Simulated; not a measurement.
# Charge state +1 of Ta_i (6-fold void) in KTaO3 (Pm-3m)

Wanted: the geometry of Ta_i (6-fold void) at charge +1 in KTaO3 (Pm-3m), and the states that it brings. We take a cell of 40 host atoms with 1 Ta put in.

Method: plane-wave PAW DFT, LDA; relaxation and single points of a defect supercell at fixed charge in a uniform background.

## (1) Starting point

The cell holds 41 atoms: 8 K, 9 Ta and 24 O. Its edges and angles: a = 7.904 Å, b = 7.904 Å, c = 7.904 Å, α = 90.0°, β = 90.0°, γ = 90.0°. It derives from KTaO3 (space group Pm-3m). Nearest the centre at fractional (0.250, 0.250, 1.000): Ta41 at 0.00 Å, K1 at 1.98 Å, K6 at 1.98 Å, O3 at 1.98 Å, O15 at 1.98 Å, O23 at 1.98 Å, O5 at 1.98 Å, Ta12 at 2.79 Å. The cell carries charge +1.

Structure file:

```xyz
41
Lattice="7.9040 0.0000 0.0000 0.0000 7.9040 0.0000 0.0000 0.0000 7.9040" Properties=species:S:1:pos:R:3 pbc="T T T"
K     1.9760    1.9760    1.9760
Ta    0.0000    0.0000    0.0000
O     0.0000    1.9760    0.0000
O     0.0000    0.0000    1.9760
O     1.9760    0.0000    0.0000
K     1.9760    1.9760    5.9280
Ta    0.0000    0.0000    3.9520
O     0.0000    1.9760    3.9520
O     0.0000    0.0000    5.9280
O     1.9760    0.0000    3.9520
K     1.9760    5.9280    1.9760
Ta    0.0000    3.9520    0.0000
O     0.0000    5.9280    0.0000
O     0.0000    3.9520    1.9760
O     1.9760    3.9520    0.0000
K     1.9760    5.9280    5.9280
Ta    0.0000    3.9520    3.9520
O     0.0000    5.9280    3.9520
O     0.0000    3.9520    5.9280
O     1.9760    3.9520    3.9520
K     5.9280    1.9760    1.9760
Ta    3.9520    0.0000    0.0000
O     3.9520    1.9760    0.0000
O     3.9520    0.0000    1.9760
O     5.9280    0.0000    0.0000
K     5.9280    1.9760    5.9280
Ta    3.9520    0.0000    3.9520
O     3.9520    1.9760    3.9520
O     3.9520    0.0000    5.9280
O     5.9280    0.0000    3.9520
K     5.9280    5.9280    1.9760
Ta    3.9520    3.9520    0.0000
O     3.9520    5.9280    0.0000
O     3.9520    3.9520    1.9760
O     5.9280    3.9520    0.0000
K     5.9280    5.9280    5.9280
Ta    3.9520    3.9520    3.9520
O     3.9520    5.9280    3.9520
O     3.9520    3.9520    5.9280
O     5.9280    3.9520    3.9520
Ta    1.9760    1.9760    7.9040
```

Known beforehand: the electronic dielectric constant, 5.45, and the static one, 231.95, computed on the host (DFPT, LDA).

The cell's shortest repeat is 7.9 Å.

## (2) Geometry, LDA

Random displacements of about 0.03 Å break the site symmetry at the start, so that the relaxation can reach a distorted minimum if there is one. Forces are taken at one point at (¼, ¼, ¼). The cell holds 1 electron fewer than the neutral one, with a uniform background that keeps it neutral on the whole.

The input, qp1.relax/input.yaml:

```yaml
crystal:
  lattice:
    - [3.95197806, 0.0, 0.0]
    - [0.0, 3.95197806, 0.0]
    - [0.0, 0.0, 3.95197806]
  atoms:
    - { symbol: K, position: [0.5, 0.5, 0.5] }
    - { symbol: Ta, position: [0.0, 0.0, 0.0] }
    - { symbol: O, position: [0.0, 0.5, 0.0] }
    - { symbol: O, position: [0.0, 0.0, 0.5] }
    - { symbol: O, position: [0.5, 0.0, 0.0] }
  supercell: [2, 2, 2]
  defects: [{ interstitial: { symbol: Ta, position: [0.25, 0.25, 1.0] } }]
total_charge: 1
basis:
  ecutwfc: 420
  xc_grid: 2
hamiltonian:
  xc: lda
kpoints:
  mp_grid: { grid: [1, 1, 1], shift: [0.25, 0.25, 0.25] }
scf:
  occupations: { method: fixed }
  max_iter: 100
output:
  forces: true
  charged_corrections: { epsilon: 5.45, static_epsilon: 231.95 }
relax:
  f_tol: 0.01
  max_steps: 80
  random_displacement: { amplitude: 0.03, seed: 8201 }
checkpoint:
  write: "../qp1.relax.run"
  compress: false
  write_wavefunctions: true
  write_every: 100000
```

The run is started by

```console
> dft run input.yaml --threads 4 --pin off --max-ram 6594MiB --backend cpu --events-out ev --progress --plain --runs-dir out
```

Numbers of over 12 decimals in the logs are rounded to 6 here.

Output:

```text
[... repeated set-up lines and file paths are left out, and long positions are rounded to six places ...]
Engine: dft, x86_64-unknown-linux-gnu
Pseudopotentials: kind: paw
Pseudopotential: K, paw, valence charge 9, recommended cutoff 420 eV (normal), K.paw
Pseudopotential: Ta, paw, valence charge 13, recommended cutoff 420 eV (normal), Ta.paw
Pseudopotential: O, paw, valence charge 6, recommended cutoff 420 eV (normal), O.paw
Functional definition: SPW92
  exchange = slater_x
  correlation = pw_c
Crystal: 41 atoms, lattice volume = 493.780 Å³
Basis set: ecut = 420 eV, 9771 PW (Γ), exchange–correlation on 108×108×108 points (8 copies of the dense FFT grid, shifted against one another)
Bands: 207, of which v1, the nominal top of the filled ones, is band 166 counted from 1 (165 counted from 0)
Symmetry: 1 space group operations
k-points: 1
Non-local potential: K, projectors of the file, l = 0: 3, l = 1: 2, l = 2: 2
Non-local potential: Ta, projectors of the file, l = 0: 3, l = 1: 2, l = 2: 2, l = 3: 1
Non-local potential: O, projectors of the file, l = 0: 2, l = 1: 2, l = 2: 1
PAW form: soft (Blöchl's): semilocal exchange-correlation on the pseudo side does not see the compensation charge
PAW frozen core: K, regenerated for the run's functional, and the local potential with it (the file was generated under x = pbe(κ = 0.804, μ = 0.219515), c = pbe(β = 0.066725))
PAW frozen core: Ta, regenerated for the run's functional, and the local potential with it (the file was generated under x = pbe(κ = 0.804, μ = 0.219515), c = pbe(β = 0.066725))
PAW frozen core: O, regenerated for the run's functional, and the local potential with it (the file was generated under x = pbe(κ = 0.804, μ = 0.219515), c = pbe(β = 0.066725))
PAW one-centre angular grid: K, 110 points (default); XC on 64 Gauss nodes
PAW one-centre angular grid: Ta, 590 points (default); XC on 64 Gauss nodes
PAW one-centre angular grid: O, 110 points (default); XC on 64 Gauss nodes
Initial density: superposition of atomic densities (neutral atoms scaled as one to the charged cell's electrons: chi_scale 0, normalization atom), corrected by the library's trained network
Initial wavefunctions: pseudopotential atomic-orbital guess
Functional: x = slater, c = lda
SCF iter   1: F=—  HF=-112491.630067 eV  |F-HF|=—  |Δ(HF+E_count)|=         —  Δρ=2.45e-2  dr2=3.71e0  ethr=1.77e-3  ⟨swp⟩=5.0  Hψ=687  notcnv=0  defer=39
preconditioner: auto → Resta (q_TF=auto, 2.554 Å⁻¹)  ε∞=5.1  [insulator: Δε(μ)=0.038 eV  Ē_g=12.942 eV  n_scr=146 (ndim 8)  ℏωp=26.1 eV  f_vac=0.012  ε∞_Penn≈5.1]
SCF iter   2: F=—  HF=-112491.167694 eV  |F-HF|=—  |Δ(HF+E_count)|=   4.62e-1  Δρ=2.15e-2  dr2=1.65e0  ethr=1.12e-3  ⟨swp⟩=3.0  Hψ=318  notcnv=0  defer=39
SCF iter   3: F=—  HF=-112490.952429 eV  |F-HF|=—  |Δ(HF+E_count)|=   2.15e-1  Δρ=1.38e-2  dr2=7.66e-1  ethr=4.96e-4  ⟨swp⟩=2.0  Hψ=297  notcnv=0  defer=39
SCF iter   4: F=—  HF=-112490.894676 eV  |F-HF|=—  |Δ(HF+E_count)|=   5.78e-2  Δρ=1.31e-2  dr2=5.56e-1  ethr=2.31e-4  ⟨swp⟩=2.0  Hψ=241  notcnv=0  defer=37
SCF iter   5: F=—  HF=-112490.875304 eV  |F-HF|=—  |Δ(HF+E_count)|=   1.94e-2  Δρ=1.35e-2  dr2=5.54e-1  ethr=1.67e-4  ⟨swp⟩=1.0  Hψ=174  notcnv=0  defer=33
SCF iter   6: F=—  HF=-112490.880740 eV  |F-HF|=—  |Δ(HF+E_count)|=   5.44e-3  Δρ=1.14e-2  dr2=4.59e-1  ethr=1.67e-4  ⟨swp⟩=1.0  Hψ=174  notcnv=0  defer=33
SCF iter   7: F=—  HF=-112490.870465 eV  |F-HF|=—  |Δ(HF+E_count)|=   1.03e-2  Δρ=1.08e-2  dr2=3.98e-1  ethr=1.38e-4  ⟨swp⟩=1.0  Hψ=222  notcnv=0  defer=33
SCF iter   8: F=—  HF=-112490.867283 eV  |F-HF|=—  |Δ(HF+E_count)|=   3.18e-3  Δρ=1.44e-2  dr2=7.34e-1  ethr=1.20e-4  ⟨swp⟩=2.0  Hψ=175  notcnv=0  defer=33
SCF iter   9: F=—  HF=-112490.856019 eV  |F-HF|=—  |Δ(HF+E_count)|=   1.13e-2  Δρ=7.61e-3  dr2=2.09e-1  ethr=1.20e-4  ⟨swp⟩=1.0  Hψ=174  notcnv=0  defer=33
SCF iter  10: F=—  HF=-112490.855876 eV  |F-HF|=—  |Δ(HF+E_count)|=   1.42e-4  Δρ=8.74e-3  dr2=2.75e-1  ethr=6.28e-5  ⟨swp⟩=1.0  Hψ=174  notcnv=0  defer=33
SCF iter  11: F=—  HF=-112490.854769 eV  |F-HF|=—  |Δ(HF+E_count)|=   1.11e-3  Δρ=9.24e-3  dr2=3.03e-1  ethr=6.28e-5  ⟨swp⟩=1.0  Hψ=174  notcnv=0  defer=33
SCF iter  12: F=—  HF=-112490.853558 eV  |F-HF|=—  |Δ(HF+E_count)|=   1.21e-3  Δρ=2.84e-3  dr2=2.26e-2  ethr=6.28e-5  ⟨swp⟩=1.0  Hψ=174  notcnv=0  defer=33
SCF iter  13: F=—  HF=-112490.854009 eV  |F-HF|=—  |Δ(HF+E_count)|=   4.51e-4  Δρ=7.36e-3  dr2=1.52e-1  ethr=6.81e-6  ⟨swp⟩=1.0  Hψ=174  notcnv=0  defer=33  recentre
SCF iter  14: F=—  HF=-112490.854661 eV  |F-HF|=—  |Δ(HF+E_count)|=   6.51e-4  Δρ=1.16e-2  dr2=4.37e-1  ethr=6.81e-6  ⟨swp⟩=1.0  Hψ=174  notcnv=0  defer=33
SCF iter  15: F=—  HF=-112490.855021 eV  |F-HF|=—  |Δ(HF+E_count)|=   3.61e-4  Δρ=9.55e-3  dr2=3.18e-1  ethr=6.81e-6  ⟨swp⟩=1.0  Hψ=174  notcnv=0  defer=33
SCF iter  16: F=—  HF=-112490.853882 eV  |F-HF|=—  |Δ(HF+E_count)|=   1.14e-3  Δρ=7.61e-3  dr2=2.01e-1  ethr=6.81e-6  ⟨swp⟩=1.0  Hψ=174  notcnv=0  defer=33
SCF iter  17: F=—  HF=-112490.853324 eV  |F-HF|=—  |Δ(HF+E_count)|=   5.59e-4  Δρ=3.54e-3  dr2=4.19e-2  ethr=6.81e-6  ⟨swp⟩=1.0  Hψ=174  notcnv=0  defer=33
SCF iter  18: F=—  HF=-112490.853201 eV  |F-HF|=—  |Δ(HF+E_count)|=   1.22e-4  Δρ=1.18e-3  dr2=5.12e-3  ethr=6.81e-6  ⟨swp⟩=1.0  Hψ=174  notcnv=0  defer=33
SCF iter  19: F=—  HF=-112490.853116 eV  |F-HF|=—  |Δ(HF+E_count)|=   8.54e-5  Δρ=1.41e-3  dr2=6.27e-3  ethr=1.54e-6  ⟨swp⟩=1.0  Hψ=174  notcnv=0  defer=33
SCF iter  20: F=—  HF=-112490.853076 eV  |F-HF|=—  |Δ(HF+E_count)|=   4.01e-5  Δρ=1.09e-3  dr2=3.61e-3  ethr=1.54e-6  ⟨swp⟩=1.0  Hψ=174  notcnv=0  defer=33
SCF iter  21: F=—  HF=-112490.853028 eV  |F-HF|=—  |Δ(HF+E_count)|=   4.80e-5  Δρ=2.80e-3  dr2=2.80e-2  ethr=1.09e-6  ⟨swp⟩=1.0  Hψ=174  notcnv=0  defer=33  recentre
SCF iter  22: F=—  HF=-112490.853042 eV  |F-HF|=—  |Δ(HF+E_count)|=   1.41e-5  Δρ=2.92e-3  dr2=2.97e-2  ethr=1.09e-6  ⟨swp⟩=1.0  Hψ=174  notcnv=0  defer=33
SCF iter  23: F=—  HF=-112490.853145 eV  |F-HF|=—  |Δ(HF+E_count)|=   1.03e-4  Δρ=6.96e-3  dr2=1.66e-1  ethr=1.09e-6  ⟨swp⟩=1.0  Hψ=174  notcnv=0  defer=33  recentre
SCF iter  24: F=—  HF=-112490.853015 eV  |F-HF|=—  |Δ(HF+E_count)|=   1.30e-4  Δρ=1.08e-3  dr2=3.93e-3  ethr=1.09e-6  ⟨swp⟩=1.0  Hψ=174  notcnv=0  defer=33
SCF iter  25: F=—  HF=-112490.853021 eV  |F-HF|=—  |Δ(HF+E_count)|=   5.97e-6  Δρ=2.98e-4  dr2=3.07e-4  ethr=1.09e-6  ⟨swp⟩=1.0  Hψ=174  notcnv=0  defer=33
SCF iter  26: F=—  HF=-112490.854126 eV  |F-HF|=—  |Δ(HF+E_count)|=   1.10e-3  Δρ=4.14e-5  dr2=4.76e-6  ethr=9.24e-8  ⟨swp⟩=1.0  Hψ=174  notcnv=0  defer=33
[...]
relax step   5: F+E_penalty+E_count = -112496.08486719 eV  Δ(F+E_penalty+E_count) = -2.930e-2 eV  max|allowed force component| = 4.794e-1 eV/Å  Δτ_max = 0.0789 Å  (9 SCF iters, dr2 threshold 2.17e-5 eV, accepted)
relax step   6: F+E_penalty+E_count = -112496.12183933 eV  Δ(F+E_penalty+E_count) = -3.697e-2 eV  max|allowed force component| = 4.416e-1 eV/Å  Δτ_max = 0.0266 Å  (6 SCF iters, dr2 threshold 3.08e-5 eV, accepted)
relax step   7: F+E_penalty+E_count = -112496.02484481 eV  Δ(F+E_penalty+E_count) = +9.699e-2 eV  max|allowed force component| = 6.924e-1 eV/Å  Δτ_max = 0.1393 Å  (6 SCF iters, dr2 threshold 1.00e-4 eV, rejected (line search))
relax step   8: F+E_penalty+E_count = -112496.15042377 eV  Δ(F+E_penalty+E_count) = -2.858e-2 eV  max|allowed force component| = 2.219e-1 eV/Å  Δτ_max = 0.0576 Å  (10 SCF iters, accepted)
relax step   9: F+E_penalty+E_count = -112495.98528284 eV  Δ(F+E_penalty+E_count) = +1.651e-1 eV  max|allowed force component| = 8.944e-1 eV/Å  Δτ_max = 0.1000 Å  (7 SCF iters, dr2 threshold 1.24e-5 eV, rejected (line search))
relax step  10: F+E_penalty+E_count = -112496.14473527 eV  Δ(F+E_penalty+E_count) = +5.688e-3 eV  max|allowed force component| = 3.010e-1 eV/Å  Δτ_max = 0.0500 Å  (9 SCF iters, rejected (line search))
relax step  11: F+E_penalty+E_count = -112496.15866705 eV  Δ(F+E_penalty+E_count) = -8.243e-3 eV  max|allowed force component| = 6.437e-2 eV/Å  Δτ_max = 0.0190 Å  (9 SCF iters, accepted)
relax step  12: F+E_penalty+E_count = -112496.15907667 eV  Δ(F+E_penalty+E_count) = -4.096e-4 eV  max|allowed force component| = 3.840e-2 eV/Å  Δτ_max = 0.0057 Å  (7 SCF iters, dr2 threshold 3.49e-7 eV, accepted)
relax step  13: F+E_penalty+E_count = -112496.15862390 eV  Δ(F+E_penalty+E_count) = +4.528e-4 eV  max|allowed force component| = 7.762e-2 eV/Å  Δτ_max = 0.0108 Å  (7 SCF iters, dr2 threshold 1.24e-7 eV, rejected (line search))
relax step  14: F+E_penalty+E_count = -112496.15963939 eV  Δ(F+E_penalty+E_count) = -5.627e-4 eV  max|allowed force component| = 2.640e-2 eV/Å  Δτ_max = 0.0053 Å  (7 SCF iters, accepted)
relax step  15: F+E_penalty+E_count = -112496.15862652 eV  Δ(F+E_penalty+E_count) = +1.013e-3 eV  max|allowed force component| = 1.097e-1 eV/Å  Δτ_max = 0.0202 Å  (7 SCF iters, dr2 threshold 2.48e-7 eV, rejected (line search))
relax step  16: F+E_penalty+E_count = -112496.15966026 eV  Δ(F+E_penalty+E_count) = -2.087e-5 eV  max|allowed force component| = 5.376e-2 eV/Å  Δτ_max = 0.0101 Å  (7 SCF iters, accepted)
relax step  17: F+E_penalty+E_count = -112496.16009305 eV  Δ(F+E_penalty+E_count) = -4.328e-4 eV  max|allowed force component| = 1.221e-2 eV/Å  Δτ_max = 0.0046 Å  (5 SCF iters, dr2 threshold 1.37e-6 eV, accepted)
SCF iter   1: F=—  HF=-112496.159071 eV  |F-HF|=—  |Δ(HF+E_count)|=         —  Δρ=2.71e-4  dr2=3.09e-4  ethr=2.21e-7  ⟨swp⟩=4.0  Hψ=410  notcnv=0  defer=39
SCF iter   2: F=—  HF=-112496.159006 eV  |F-HF|=—  |Δ(HF+E_count)|=   6.48e-5  Δρ=1.30e-4  dr2=7.46e-5  ethr=9.31e-8  ⟨swp⟩=2.0  Hψ=380  notcnv=0  defer=34
SCF iter   3: F=—  HF=-112496.160123 eV  |F-HF|=—  |Δ(HF+E_count)|=   1.12e-3  Δρ=5.25e-5  dr2=1.52e-5  ethr=2.25e-8  ⟨swp⟩=2.0  Hψ=295  notcnv=0  defer=34
SCF iter   4: F=—  HF=-112496.160121 eV  |F-HF|=—  |Δ(HF+E_count)|=   2.65e-6  Δρ=2.00e-5  dr2=2.93e-6  ethr=4.57e-9  ⟨swp⟩=2.0  Hψ=265  notcnv=0  defer=34
SCF iter   5: F=—  HF=-112496.160120 eV  |F-HF|=—  |Δ(HF+E_count)|=   7.23e-7  Δρ=7.01e-6  dr2=3.04e-7  ethr=8.82e-10  ⟨swp⟩=2.0  Hψ=269  notcnv=0  defer=34
SCF iter   6: F=-112496.160120 eV  HF=-112496.160120 eV  |F-HF|=2.16e-8  |Δ(HF+E_count)|=   7.79e-8  Δρ=2.56e-6  dr2=4.12e-8  ethr=3.01e-11  ⟨swp⟩=4.0  Hψ=665  notcnv=0
SCF 18 converged in 6 iterations: F = -112496.160120 eV  dr2 = 4.12e-8
relax step  18: F+E_penalty+E_count = -112496.16011974 eV  Δ(F+E_penalty+E_count) = -2.669e-5 eV  max|allowed force component| = 7.066e-3 eV/Å  Δτ_max = 0.0017 Å  (6 SCF iters, accepted)
NSCF: frozen V_eff on 1 k-points
the band table was solved once a step of the walk had ended and its energy, with any forces and stress, was formed, with the checks that follow a solve (944 applications of the Hamiltonian). They found nothing against the state; [...]
SCF converged after 6 iterations
Free energy (F): -112496.160120 eV
Harris-Foulkes:  -112496.160120 eV  (|F-HF|=2.16e-8)
Internal energy: -112496.160120 eV  (E = F + TS)
E sigma→0 (E₀):  -112496.160120 eV
Fermi energy:    11.895171 eV
--- Per-component energies (eV) ---
  E_band       = -1949.084134
  E_kinetic    = 9537.018214
  E_local      = -18076.369379  (includes V_loc(G=0)·N_el)
  E_nonlocal   = 1507.571348
  E_hartree    = 6337.671261
  E_xc         = -4763.060722
  E_vxc        = -5392.290808  (∫ρ·V_xc dr)
  E_paw        = -82821.898418  (= ΣΔE_a)
  E_vpaw       = -2200.416655  (= ΣTr[D̂ρ^β])
  E_aug_tail   = 0.060398  (compensation charges beyond the density's cutoff)
  E_ewald      = -24223.869061
  E_core_change = 6.716240  (= ΣΔE_core)
  E_smearing   = -0.000000  (= −TS)
  E_closure    = 0.000000  (closes the sum)
  E_deformation_potential = 20.247851  (in the stress; not in F)
  Σ components = -112496.160120   (vs F -112496.160120, Δ=0.00e0)
--- Forces (eV/Å), atoms counted from 1 ---
  atom   1  K     -0.00053878    -0.00015418    -0.00015594
  atom   2  Ta    -0.00100196     0.00119314    -0.00106375
  atom   3  O     -0.00490542     0.00200038     0.00074189
  [... 1 atom left out ...]
  atom   5  O      0.00072296     0.00193383     0.00031522
  atom   6  K      0.00008140    -0.00023260    -0.00023769
  [... 5 atoms left out ...]
  atom  12  Ta    -0.00285315    -0.00025564    -0.00112046
  [... 2 atoms left out ...]
  atom  15  O     -0.00250578     0.00195223    -0.00090085
  [... 6 atoms left out ...]
  atom  22  Ta    -0.00362783     0.00344744     0.00153767
  atom  23  O      0.00698987    -0.00147480    -0.00088027
  [... 8 atoms left out ...]
  atom  32  Ta     0.00025780     0.00032755     0.00326977
  [... 8 atoms left out ...]
  atom  41  Ta     0.00016755    -0.00124924     0.00031645
  max |Σ_I F_I| component: 2.71e-5 eV/Å
--- Charged-cell corrections in eV (Makov–Payne, q = +1.000 e, ε = 231.950) ---
  F (periodic)     = -112496.160120  (uncorrected; the corrections below are reported, never added to it)
  E_corr1          = +0.011143  (monopole, q²α_M/2εL)
  F Makov-Payne    = -112496.148977  (F + E_corr1; no measured alignment; for a localised charge, not one spread in a band: unchecked)
  no potential alignment in this run, which stands beside a crystal: run the host's input off dft write-host-input, and read the two finished runs by dft place-levels (neither reads a slab, a wire or a sheet, whose cell leaves a vacuum)
--- Band table (eV) ---
  k-point 0: bands = ["-57.4326", "-57.4317", "-57.4295", "-57.4285", [... 199 left out ...] "18.2228", "18.3715", "18.4300", "18.5364"]
--- Relaxed structure (18 steps of the walk, 13 accepted, 0 SCFs on fresh bases) ---
  F+E_penalty+E_count = -112496.16011974 eV   max|allowed force component| = 7.066e-3 eV/Å
  atoms:
    - { symbol: K, position: [0.247559, 0.247751, 0.304861] }
    - { symbol: Ta, position: [-0.013199, -0.015923, 0.001428] }
    - { symbol: O, position: [-0.005246, 0.239874, 0.003374] }
    [... 1 atom left out ...]
    - { symbol: O, position: [0.239485, -0.019548, 0.001534] }
    - { symbol: K, position: [0.251794, 0.252860, 0.694612] }
    [... 5 atoms left out ...]
    - { symbol: Ta, position: [0.003530, 0.499254, -0.000290] }
    [... 2 atoms left out ...]
    - { symbol: O, position: [0.259819, 0.519952, -0.001986] }
    [... 6 atoms left out ...]
    - { symbol: Ta, position: [0.495752, 0.001241, -0.000215] }
    - { symbol: O, position: [0.504278, 0.260675, -0.003837] }
    [... 8 atoms left out ...]
    - { symbol: Ta, position: [0.512507, 0.516466, -0.002015] }
    [... 8 atoms left out ...]
    - { symbol: Ta, position: [0.249522, 0.250225, -0.000271] }
```

The job ended after 86 s (4 threads of Intel Xeon Platinum 8488C (Sapphire Rapids), shared host; peak memory 0.93 GiB; 5.1 min of CPU time).

Relaxation path:

```tsv
step	energy less that of the first step (eV)	largest force component (eV/Å)
1	0.0000	13.3535
2	-3.8554	4.6390
3	-4.9459	1.3652
4	-5.2014	0.5001
5	-5.2307	0.4794
6	-5.2677	0.4416
7	-5.1707	0.6924
8	-5.2963	0.2219
9	-5.1312	0.8944
10	-5.2906	0.3010
11	-5.3045	0.0644
12	-5.3050	0.0384
13	-5.3045	0.0776
14	-5.3055	0.0264
15	-5.3045	0.1097
16	-5.3055	0.0538
17	-5.3060	0.0122
18	-5.3060	0.0071
```

Relaxation steps 7, 9, 10, 13, 15 were tried and not accepted.

The atoms that moved most (Å, from the sites as typed, ahead of the random displacement, the mean shift of all atoms taken out):

```tsv
atom	dx	dy	dz	length
K6	0.017	0.020	-0.436	0.437
K1	-0.016	-0.020	0.436	0.436
O5	-0.080	-0.157	0.014	0.177
O15	0.080	0.156	-0.014	0.176
Ta32	0.102	0.128	-0.014	0.164
Ta2	-0.101	-0.128	0.013	0.164
O3	-0.039	-0.082	0.029	0.095
O23	0.037	0.082	-0.028	0.094
```

The largest force component ends at 0.0071 eV/Å, within the tolerance of 0.01 eV/Å. The energy fell by 5.31 eV, counted from the randomly displaced start.

Neighbours of Ta41 at the end:

```tsv
atom	distance (Å)
O23	2.015
O3	2.016
O15	2.134
O5	2.134
K6	2.412
K1	2.412
Ta12	2.767
Ta22	2.768
```

[end of part 1 of 2]

[Logs are printed without paths, hosts, clocks, repeated set-up lines and the standing remarks that a program may print on its own settings, such as how far it seeks lower states.]

[Hosts, paths, dates, database ids (printed as entryN), source tags and the programs' standing remarks are cut or masked in the printed files.]

[A defect's name tells the site on which it was built; relaxed atoms can leave that site.]

[For some hosts the program warned that the k-mesh of the response run may be too coarse for force constants and the static dielectric constant; such warnings are not shown here.]
